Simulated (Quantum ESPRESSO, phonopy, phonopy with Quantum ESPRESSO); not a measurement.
### RbCl (Fm-3m): a volume series of phonon spectra

It takes space group Fm-3m (No. 225, cubic). The conventional cell has a = 6.376 Å, b = 6.376 Å, c = 6.376 Å, α = 90.00°, β = 90.00°, γ = 90.00°. Nearest to Rb lie 6 Cl at 3.19 Å. Nearest to Cl lie 6 Rb at 3.19 Å. Farther neighbours and most contacts between anions are not listed.

```yaml
method: DFT LDA, scalar-relativistic, plane waves, PseudoDojo norm-conserving pseudopotentials
program: Quantum ESPRESSO 7.5, phonopy with Quantum ESPRESSO 4.10.0 / 7.5 and phonopy 4.10.0
settings_of_one_run: cutoff 56 Ry, 6×6×6 k-mesh, fixed occupations, 2×2×2 supercell, supercell k mesh 3×3×3, displacement 0.02 Å
notes: The database entry behind the starting cell differs from later determinations by our own check (about 0.5 % short). The supercell is 7.6 Å across at its narrowest and was not tested against a larger one: only its own wavevectors are exact, and acoustic branches between them, with the entropy at low temperature, can be off.
volume_expansion_coefficient_at_300_k: 107.3 1e-6/K
isothermal_bulk_modulus_at_300_k: 17.92 GPa
c_p_at_300_k: 25.72 J/mol-atom/K
grueneisen_parameter_at_300_k: 1.583
mean_mode_grueneisen_parameter_at_300_k: 1.48
```

Near room temperature RbCl expands by 107 × 10⁻⁶/K in volume by LDA, with C_P = 25.7 J/(mol K) per mole of atoms and B_T = 17.9 GPa. C_P at room temperature is 103 % of the classical 3R an atom.

Measured cost of this study's runs, whether or not they are used above (LDA, RbCl, cutoff 56 Ry), on shared hosts:

| program | run | atoms | k-mesh | supercell | hardware | runs | wall time |
| --- | --- | --- | --- | --- | --- | --- | --- |
| Quantum ESPRESSO's pw.x | SCF | 2 | 6×6×6 | – | 8 MPI ranks of AMD EPYC 7R43 (Zen 3) | 7 | 3.3 to 4.4 s each |
| Quantum ESPRESSO's pw.x | cell relaxation | 2 | 6×6×6 | – | 8 MPI ranks of AMD EPYC 7R43 (Zen 3) | 1 | 19 s |
| Quantum ESPRESSO's ph.x | phonons by linear response | 2 | 6×6×6 | – | 8 MPI ranks of AMD EPYC 7R43 (Zen 3) | 6 | 38 to 48 s each |
| Quantum ESPRESSO's pw.x | SCF | 16 in the unit cell | 3×3×3 | 2×2×2 | 4 MPI ranks of AMD EPYC 7R43 (Zen 3) | 7 | 94 s to 2 min each |

Each time is that of one step. Some steps read the files of earlier runs, which need not all be listed here.

[Logs are printed without paths, hosts, clocks, repeated set-up lines and the standing remarks that a program may print on its own settings, such as how far it seeks lower states.]

[Hosts, paths, dates, database ids (printed as entryN), source tags and the programs' standing remarks are cut or masked in the printed files.]

[A step with changed settings may run another functional than the one named; its input shows which.]
